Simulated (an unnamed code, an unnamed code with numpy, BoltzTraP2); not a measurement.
# Carriers in NaCrO2, part 4 of 5

Aim: where do the bands of NaCrO2 have their extrema, how heavy are electrons and holes, and what Seebeck coefficient follows?

unnamed code; DFT LDA+U, scalar-relativistic, plane waves, PAW.

So far. Step 5 (Band mesh and path): No band crosses the Fermi level on this path. Step 8 (Curvature at the band edges): The refined gap is 2.682 eV, 81 meV under the value on the ground-state mesh, which misses an extremum.

## Step 9: Boltzmann transport at constant relaxation time

The bands are interpolated by star functions and summed on a fine mesh. With rigid bands and one relaxation time τ, the Seebeck coefficient is free of τ and the conductivities scale with it.

This step: DFT LDA+U, scalar-relativistic, plane waves, PAW (unnamed code with numpy post-processing).

Numbers from this step:

* hole density-of-states mass at 300 K: 6.4 m_e, all valleys
* electron density-of-states mass at 300 K: 2.26 m_e, all valleys; rough where light
* gap used: 2.682 eV

Rigid bands, constant relaxation time; rows that the mesh does not resolve are left out; y agrees with x. Transport, by row, the first 40 of 48 rows:

```
T (K)  doping (cm^-3, + holes)  mu - E_VBM (eV)  S x (uV/K)  S z (uV/K)  sigma/tau x (1/(Ω m s))  sigma/tau z (1/(Ω m s))  kappa_e/tau x (W/(m K s))  kappa_e/tau z (W/(m K s))  S² sigma/tau x (W/(m K² s))  S² sigma/tau z (W/(m K² s))  R_H, B along z (cm³/C)  Lorenz number (1e-8 V²/K²)  conductivity mass (m_e)  minority/majority carriers  mean S with tau ~ 1/DOS (uV/K)
  300                 -1.00e21            2.824       -69.8       -70.5                  2.49e19                  1.57e19                    1.64e14                    1.04e14                      1.21e11                      7.81e10                -0.00528                         2.2                     1.29                    1.50e-48                           -29.9
  300                 -3.00e20            2.743        -132      -131.8                  8.42e18                  5.31e18                    5.13e13                    3.25e13                      1.47e11                      9.24e10                 -0.0186                        2.03                     1.15                    1.10e-46                           -86.2
  300                 -1.00e20            2.696      -209.7      -209.4                  2.92e18                  1.84e18                    1.67e13                    1.06e13                      1.28e11                      8.09e10                 -0.0562                        1.91                      1.1                    2.10e-45                          -159.6
  300                 -3.00e19            2.658      -306.6      -306.3                  8.88e17                  5.62e17                    4.95e12                    3.13e12                      8.35e10                      5.27e10                  -0.188                        1.86                     1.08                    3.00e-44                          -254.1
  300                 -1.00e19            2.628      -399.2      -398.9                  2.98e17                  1.88e17                    1.64e12                    1.04e12                      4.74e10                      3.00e10                  -0.564                        1.84                     1.08                    2.90e-43                          -345.9
  300                 -3.00e18            2.596      -502.2        -502                  8.94e16                  5.66e16                    4.91e11                    3.10e11                      2.25e10                      1.43e10                   -1.88                        1.83                     1.08                    3.30e-42                          -448.6
  300                 -1.00e18            2.567      -596.7      -596.4                  2.98e16                  1.89e16                    1.64e11                    1.03e11                      1.06e10                       6.71e9                   -5.65                        1.83                     1.08                    3.00e-41                            -543
  300                 -1.00e17            2.508        -795      -794.8                  2.98e15                  1.89e15                    1.64e10                    1.03e10                       1.88e9                       1.19e9                   -56.5                        1.83                     1.08                    3.00e-39                          -741.3
  300                  1.00e17           0.2148         896         901                  8.88e14                  8.67e14                     3.85e9                     3.79e9                       7.13e8                       7.04e8                    22.3                        1.45                      3.2                    3.00e-39                           888.8
  300                  1.00e18           0.1553       697.6       702.5                  8.88e15                  8.67e15                    3.85e10                    3.79e10                       4.32e9                       4.28e9                    2.23                        1.45                      3.2                    3.00e-41                           690.4
  300                  3.00e18           0.1268       602.9       607.9                  2.66e16                  2.60e16                    1.16e11                    1.14e11                       9.69e9                       9.61e9                   0.744                        1.45                      3.2                    3.40e-42                           595.7
  300                  1.00e19           0.0955       499.2       504.1                  8.88e16                  8.67e16                    3.86e11                    3.80e11                      2.21e10                      2.20e10                   0.223                        1.45                      3.2                    3.00e-43                             492
  300                  3.00e19           0.0666       404.6       409.5                  2.66e17                  2.60e17                    1.16e12                    1.14e12                      4.36e10                      4.36e10                  0.0745                        1.46                      3.2                    3.30e-44                           397.6
  300                  1.00e20           0.0335       301.1       305.9                  8.83e17                  8.65e17                    3.93e12                    3.87e12                      8.01e10                      8.10e10                  0.0224                        1.49                     3.21                    2.70e-45                           294.4
  300                  3.00e20         -6.00e-4       207.4       211.9                  2.62e18                  2.59e18                    1.23e13                    1.21e13                      1.13e11                      1.16e11                 0.00761                        1.56                     3.24                    2.40e-46                           201.4
  300                  1.00e21          -0.0539       109.7       112.7                  8.35e18                  8.47e18                    4.63e13                    4.52e13                      1.00e11                      1.08e11                 0.00262                        1.83                     3.36                    9.30e-48                           102.9
  600                 -1.00e21            2.803      -125.4      -123.9                  2.26e19                  1.43e19                    2.56e14                    1.53e14                      3.56e11                      2.19e11                -0.00509                        1.86                     1.42                    2.70e-24                           -72.6
  600                 -3.00e20            2.706      -210.1      -209.4                  7.50e18                  4.74e18                    8.01e13                    4.90e13                      3.31e11                      2.08e11                  -0.018                        1.77                     1.28                    5.80e-23                          -152.2
  600                 -1.00e20            2.637      -298.1      -297.5                  2.58e18                  1.63e18                    2.69e13                    1.65e13                      2.29e11                      1.44e11                 -0.0548                        1.73                     1.24                    6.50e-22                          -238.7
  600                 -3.00e19            2.571      -399.3      -398.8                  7.83e17                  4.95e17                    8.08e12                    4.97e12                      1.25e11                      7.86e10                  -0.183                        1.71                     1.23                    7.90e-21                          -339.3
  600                 -1.00e19            2.513      -493.3      -492.7                  2.62e17                  1.65e17                    2.69e12                    1.66e12                      6.37e10                      4.02e10                  -0.551                         1.7                     1.23                    7.30e-20                            -433
  600                 -3.00e18             2.45      -596.8      -596.2                  7.86e16                  4.97e16                    8.08e11                    4.98e11                      2.80e10                      1.77e10                   -1.84                         1.7                     1.23                    8.10e-19                          -536.5
  600                 -1.00e18            2.393      -691.4      -690.8                  2.62e16                  1.66e16                    2.69e11                    1.66e11                      1.25e10                       7.90e9                   -5.51                         1.7                     1.23                    7.40e-18                            -631
  600                 -1.00e17            2.274      -889.7      -889.2                  2.62e15                  1.66e15                    2.69e10                    1.66e10                       2.08e9                       1.31e9                   -55.1                         1.7                     1.22                    7.40e-16                          -829.4
  600                  1.00e17           0.4724         967       958.4                  8.16e14                  7.98e14                     8.06e9                     5.84e9                       7.63e8                       7.33e8                    28.7                        1.51                     3.48                    7.40e-16                             941
  600                  1.00e18           0.3533       768.6       759.9                  8.16e15                  7.98e15                    8.06e10                    5.84e10                       4.82e9                       4.61e9                    2.87                        1.51                     3.48                    7.40e-18                           742.6
  600                  3.00e18           0.2965         674       665.3                  2.45e16                  2.40e16                    2.42e11                    1.75e11                      1.11e10                      1.06e10                   0.958                        1.51                     3.48                    8.20e-19                           647.9
  600                  1.00e19            0.234       570.3       561.5                  8.15e16                  7.98e16                    8.07e11                    5.85e11                      2.65e10                      2.52e10                   0.288                        1.51                     3.48                    7.30e-20                           544.2
  600                  3.00e19           0.1767       475.7       466.8                  2.44e17                  2.39e17                    2.42e12                    1.76e12                      5.53e10                      5.21e10                  0.0961                        1.51                     3.48                    8.10e-21                           449.5
  600                  1.00e20           0.1128       372.3       363.1                  8.12e17                  7.95e17                    8.14e12                    5.88e12                      1.13e11                      1.05e11                  0.0291                        1.53                     3.49                    7.00e-22                           345.6
  600                  3.00e20            0.051       278.9       268.4                  2.42e18                  2.36e18                    2.49e13                    1.78e13                      1.88e11                      1.70e11                 0.00995                        1.57                     3.52                    7.10e-23                           250.5
  600                  1.00e21          -0.0291         181       165.3                  7.82e18                  7.60e18                    8.81e13                    6.06e13                      2.56e11                      2.08e11                 0.00327                         1.7                     3.64                    4.50e-24                           145.4
  900                 -1.00e21            2.767      -168.8      -159.9                  2.00e19                  1.24e19                    3.13e14                    1.57e14                      5.70e11                      3.16e11                -0.00494                        1.66                     1.61                    5.10e-16                          -107.7
  900                 -3.00e20            2.648      -261.3      -254.9                  6.52e18                  4.06e18                    9.70e13                    5.09e13                      4.45e11                      2.64e11                 -0.0174                        1.59                     1.48                    7.90e-15                          -198.5
  900                 -1.00e20            2.554      -352.3      -346.6                  2.23e18                  1.39e18                    3.26e13                    1.73e13                      2.77e11                      1.67e11                 -0.0531                        1.57                     1.44                    7.90e-14                            -289
  900                 -3.00e19            2.458      -454.8      -449.2                  6.75e17                  4.22e17                    9.83e12                    5.24e12                      1.40e11                      8.51e10                  -0.178                        1.56                     1.43                    9.10e-13                          -391.2
  900                 -1.00e19            2.372      -549.1      -543.6                  2.26e17                  1.41e17                    3.28e12                    1.75e12                      6.81e10                      4.17e10                  -0.535                        1.56                     1.43                    8.30e-12                          -485.4
  900                 -3.00e18            2.278      -652.7      -647.2                  6.78e16                  4.23e16                    9.84e11                    5.25e11                      2.89e10                      1.77e10                   -1.78                        1.56                     1.43                    9.30e-11                            -589
  900                 -1.00e18            2.193      -747.3      -741.8                  2.26e16                  1.41e16                    3.28e11                    1.75e11                      1.26e10                       7.77e9                   -5.35                        1.56                     1.43                    8.40e-10                          -683.6
  900                 -1.00e17            2.014      -945.7      -940.3                  2.26e15                  1.41e15                    3.28e10                    1.75e10                       2.02e9                       1.25e9                   -53.5                        1.56                     1.42                     8.40e-8                            -882
```

Mean of the diagonal. Table of Seebeck coefficient by p-type doping:

```csv
p-type doping (cm^-3),300 K (μV/K),600 K (μV/K),900 K (μV/K)
1.0e17,898,964,1008
1.0e18,699,766,809
3.0e18,605,671,715
1.0e19,501,567,611
3.0e19,406,473,516
1.0e20,303,369,413
3.0e20,209,275,319
1.0e21,111,176,218
```

The density of states has structure finer than the step of the table below, so its rows give means over 0.2 eV, whole bins alone (the curve runs from -1.5 to 4.18 eV). Peaks (eV: height): -1.36: 5.40, -0.98: 2.22, -0.34: 3.27, 3.38: 5.18, 3.66: 4.84, 3.78: 3.41.

The density of states by energy, zero at the valence-band maximum; means over each step:

| energy (eV) | density of states (states/eV/cell) |
| --- | --- |
| -1.4 | 3.41 |
| -1.2 | 1.93 |
| -1.0 | 1.56 |
| -0.8 | 1.63 |
| -0.6 | 1.93 |
| -0.4 | 2.58 |
| -0.2 | 1.38 |
| 0.0 | 0.356 |
| 0.2 | 0 |
| 0.4 | 0 |
| 0.6 | 0 |
| 0.8 | 0 |
| 1.0 | 0 |
| 1.2 | 0 |
| 1.4 | 0 |
| 1.6 | 0 |
| 1.8 | 0 |
| 2.0 | 0 |
| 2.2 | 0 |
| 2.4 | 0 |
| 2.6 | 0.00790 |
| 2.8 | 0.393 |
| 3.0 | 0.895 |
| 3.2 | 2.31 |
| 3.4 | 4.40 |
| 3.6 | 3.85 |
| 3.8 | 2.44 |
| 4.0 | 1.42 |

Settings: bands on 18×18×18 points, 3241 star functions (5 a point), sums on 120×120×120; no shift of the gap.

Measured cost of this study's runs, whether or not they are used above (unnamed code, LDA+U, spin-polarised, NaCrO2, 4 atoms, k-mesh 9×9×9, cutoff 420 eV), all on 2 threads of AMD EPYC 9B45 (Zen 5), shared host:

| run | dense mesh | runs | wall time |
| --- | --- | --- | --- |
| SCF | – | 2 | 11 s each |
| cell relaxation | – | 2 | 12 to 17 s each |
| SCF, dense-mesh levels and bands, from a saved state | 18×18×18 | 1 | 9.9 s |
| SCF and states at listed k-points, from a saved state | – | 3 | 2.5 to 4.9 s each |

[end of part 4 of 5]

[Launcher and loader lines and one remark on files are left out of these logs.]

[Logs are printed without paths, hosts, clocks, repeated set-up lines and the standing remarks that a program may print on its own settings, such as how far it seeks lower states.]

[Hosts, paths, dates, database ids (printed as entryN), source tags and the programs' standing remarks are cut or masked in the printed files.]
